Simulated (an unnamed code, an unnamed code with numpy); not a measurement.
# HfO2: deformation potentials from strained cells, part 2 of 2

Aim: how do the band edges of HfO2 move and split under small strains? The cell was relaxed beforehand at this level; its volume lies 4.1 % under that of the starting entry.

unnamed code; DFT PBEsol, scalar-relativistic, plane waves, PAW; PAW set soft_1.

So far, gap on the ground-state mesh (eV): step 2 (tighter thresholds) 3.69; step 3 (curvature at the band edges) 3.69; step 7 (strained cell: along z, -0.5 %) 3.66.

**9. Strained cell: shear along [111], -0.5 %**

The opposite sign, so that central differences cancel the even orders.

The cell differs from the one that the last finished run ended in (a 3.585 → 3.549 Å, b 3.585 → 3.549 Å, c 3.585 → 3.549 Å, α 59.3 → 60.7°, β 59.3 → 60.7°, γ 59.3 → 60.7°).

Input file input.yaml:

```yaml
crystal:
  lattice:
    - [-0.0252212916, 2.5095185146, 2.5095185146]
    - [2.5095185146, -0.0252212916, 2.5095185146]
    - [2.5095185146, 2.5095185146, -0.0252212916]
  atoms:
    - { symbol: Hf, position: [0.0, 0.0, 0.0] }
    - { symbol: O, position: [0.25, 0.25, 0.25] }
    - { symbol: O, position: [0.75, 0.75, 0.75] }
kpoints:
  mp_grid: { grid: [6, 6, 6] }
hamiltonian:
  xc: pbesol
  pseudopotentials: { kind: paw, paw: { folder: soft_1 }, xc_functional: pbe }
scf:
  occupations: { method: gaussian, width: 0.01 }
  n_extra_bands: 7
output:
  forces: true
  stress: true
  eigenvalues: true
  eigenstates:
    kpoints:
      - [0.0, 0.5, 0.5]
      - [0.5, 0.0, 0.5]
      - [0.5, 0.5, 0.0]
      - [0.0, 0.0, 0.0]
      - [0.0, -0.258225984, 0.258225984]
      - [-0.258225984, 0.0, 0.258225984]
      - [-0.258225984, 0.258225984, 0.0]
      - [-0.258225984, 0.483548033, -0.258225984]
      - [-0.258225984, -0.258225984, 0.483548033]
      - [0.483548033, -0.258225984, -0.258225984]
      - [0.0, 0.5, 0.5]
      - [0.5, 0.0, 0.5]
      - [0.5, 0.5, 0.0]
  write_potential: true
  volumetric_format: npy
basis:
  ecutwfc: 600.0
relax:
  adjacent_minimum: "off"
  f_tol: 0.002
  max_steps: 30
```

Launch:

```sh
dft run input.yaml --threads 4 --pin off --max-ram 16384MiB --backend cpu --events-out ev --progress --plain --runs-dir out
```

Numbers of over 12 decimals in the logs are rounded to 6 here.

What it wrote:

```text
[...]
Crystal: 3 atoms, lattice volume = 32.085 Å³
Basis set: ecut = 600 eV, 1067 PW (Γ), exchange–correlation on 60×60×60 points (8 copies of the dense FFT grid, shifted against one another)
Bands: 26, of which v1, the nominal top of the filled ones, is band 19 counted from 1 (18 counted from 0)
Symmetry: 12 space group operations
[...]
k-point 31: bands = [... 15 lower, 11.7798, 12.1690, 13.0988, 13.0988, 19.5701, 19.5701, 22.2188, 23.8347, ... 3 higher]
--- Relaxed structure (4 steps of the walk, 4 accepted, 0 SCFs on fresh bases) ---
  F+E_penalty+E_count = -16725.85928228 eV   max|allowed force component| = 6.896e-6 eV/Å
  atoms:
    - { symbol: Hf, position: [0, 0, 0] }
    - { symbol: O, position: [0.250832, 0.250832, 0.250832] }
    - { symbol: O, position: [0.749168, 0.749168, 0.749168] }
[key lines of the parts left out:]
SCF converged after 3 iterations
Free energy (F): -16725.859282 eV
Fermi energy:    16.816291 eV
P = ⅓ Tr σ = 0.0335 GPa (0.335 kbar)
```

Wall time 2.8 s (4 threads of Arm Neoverse V2, shared host); peak memory 0.36 GiB; 9.4 s of CPU time.

From the run's Fermi level; bands 1 to 19 are filled. Levels at the listed points:

```tsv
k1	k2	k3	band 17 (eV)	band 18 (eV)	band 19 (eV)	band 20 (eV)	band 21 (eV)	band 22 (eV)
0	0.5	0.5	-3.527	-3.433	-1.845	1.845	3.661	4.868
0.5	0	0.5	-3.527	-3.433	-1.845	1.845	3.661	4.868
0.5	0.5	0	-3.527	-3.433	-1.845	1.845	3.661	4.868
0	0	0	-2.501	-2.469	-2.469	1.965	1.965	3.864
0	-0.2582	0.2582	-4.772	-3.858	-2.608	2.371	3.448	5.486
-0.2582	0	0.2582	-4.772	-3.858	-2.608	2.371	3.448	5.486
-0.2582	0.2582	0	-4.772	-3.858	-2.608	2.371	3.448	5.486
-0.2582	0.4835	-0.2582	-4.831	-3.842	-2.646	2.458	3.402	5.532
-0.2582	-0.2582	0.4835	-4.831	-3.842	-2.646	2.458	3.402	5.532
0.4835	-0.2582	-0.2582	-4.831	-3.842	-2.646	2.458	3.402	5.532
0	0.5	0.5	-3.527	-3.433	-1.845	1.845	3.661	4.868
0.5	0	0.5	-3.527	-3.433	-1.845	1.845	3.661	4.868
0.5	0.5	0	-3.527	-3.433	-1.845	1.845	3.661	4.868
```

**10. Deformation potentials**

Levels of different cells share no zero. Differences between bands need none; single edges are taken against the potential at the nuclei and a deep semicore band.

This step: DFT PBEsol, scalar-relativistic, plane waves, PAW; PAW set soft_1 (unnamed code with numpy post-processing).

Numbers from this step:

```yaml
bulk_modulus: 265.3 GPa
conduction_volume_potential: 2.323 eV, from the deepest semicore band
valence_volume_potential: 4.611 eV, from the deepest semicore band
c11: 577.2 GPa
c12: 109.2 GPa
c44: 70 GPa
u_of_the_x_valleys: 0.076 eV, Herring-Vogt Xi_u of that conduction valley
effective_acoustic_potentials: 2.32 eV, electrons, as the scattering model takes them: the volume part, with a shear part where a uniaxial potential or b and d were obtained; below cubic symmetry the r.m.s. over the strain directions that were run, each counted once
volume_deformation_potential_of_the_gap: -2.289 eV, dE_gap/dlnV
pressure_coefficient_of_the_gap: 8.6 meV/GPa
```

Central differences at +-0.005; hydro per unit volume strain; trig: xy = yz = xz; mean over a degenerate set; potential at the nuclei: smooth potential under a Gaussian of 0.2 Å, mean over atoms; neither reference gives absolute potentials. Deformation, by row:

```tsv
strain	band	point	kx (Å⁻¹)	ky (Å⁻¹)	kz (Å⁻¹)	dE/d(strain), from the electrostatic potential at the nuclei (eV)	the same from the deepest semicore band (eV)	lowest branch less the mean (eV)	highest branch less the mean (eV)
hydro	conduction	X	-1.246	0	0	-0.291	2.323	-	-
hydro	conduction	Γ	0	0	0	0.041	2.654	0	0
hydro	conduction	Γ-K 0.69	0	0.643	-0.643	-0.564	2.049	-	-
hydro	valence	X	-1.246	0	0	1.998	4.611	-	-
zz	conduction	X	-1.246	0	0	-0.301	2.302	-	-
zz	conduction	X	0	0	-1.246	-0.225	2.378	-	-
zz	conduction	Γ	0	0	0	0.057	2.659	-5.559	5.559
zz	conduction	Γ-K 0.69	0	0.643	-0.643	-3.537	-0.935	-	-
zz	conduction	Γ-K 0.69	0.643	-0.643	0	5.422	8.024	-	-
zz	valence	X	-1.246	0	0	5.56	8.162	-	-
zz	valence	X	0	0	-1.246	-5.106	-2.503	-	-
trig	conduction	X	-1.246	0	0	-0.017	-0.012	-	-
trig	conduction	Γ	0	0	0	-0.001	0.005	0	0
trig	conduction	Γ-K 0.69	0	0.643	-0.643	8.415	8.42	-	-
trig	conduction	Γ-K 0.69	-0.643	0	-0.643	-8.422	-8.417	-	-
trig	valence	X	-1.246	0	0	-0.002	0.003	-	-
```

One per cent more volume, by uniform scaling, moves the gap of 3.69 eV by -23 meV.

**11. Results**

| Quantity | Value |
| --- | --- |
| bulk modulus | 265.3 GPa |
| conduction volume potential | 2.323 eV, from the deepest semicore band |
| valence volume potential | 4.611 eV, from the deepest semicore band |
| C11 | 577.2 GPa |
| C12 | 109.2 GPa |
| C44 | 70 GPa |
| Ξu of the X valleys | 0.076 eV, Herring-Vogt Xi_u of that conduction valley |
| effective acoustic potentials | 2.32 eV, electrons, as the scattering model takes them: the volume part, with a shear part where a uniaxial potential or b and d were obtained; below cubic symmetry the r.m.s. over the strain directions that were run, each counted once |
| volume deformation potential of the gap | -2.289 eV, dE_gap/dlnV |
| pressure coefficient of the gap | 8.6 meV/GPa |

What this shows: The gap changes by -2.29 eV per unit of uniform volume strain, and by 9 meV per GPa of hydrostatic pressure. Uniform shrinking of the cell opens the gap. Differences between bands need no reference. Shifts of a single edge depend on the reference, and neither one used here is absolute. Spin–orbit coupling is left out, which can shift and split bands of the heavier elements. The PAW files were made for PBE, whichever functional acts on the valence electrons.

[Launcher and loader lines and one remark on files are left out of these logs.]

[Logs are printed without paths, hosts, clocks, repeated set-up lines and the standing remarks that a program may print on its own settings, such as how far it seeks lower states.]

[Hosts, paths, dates, database ids (printed as entryN), source tags and the programs' standing remarks are cut or masked in the printed files.]
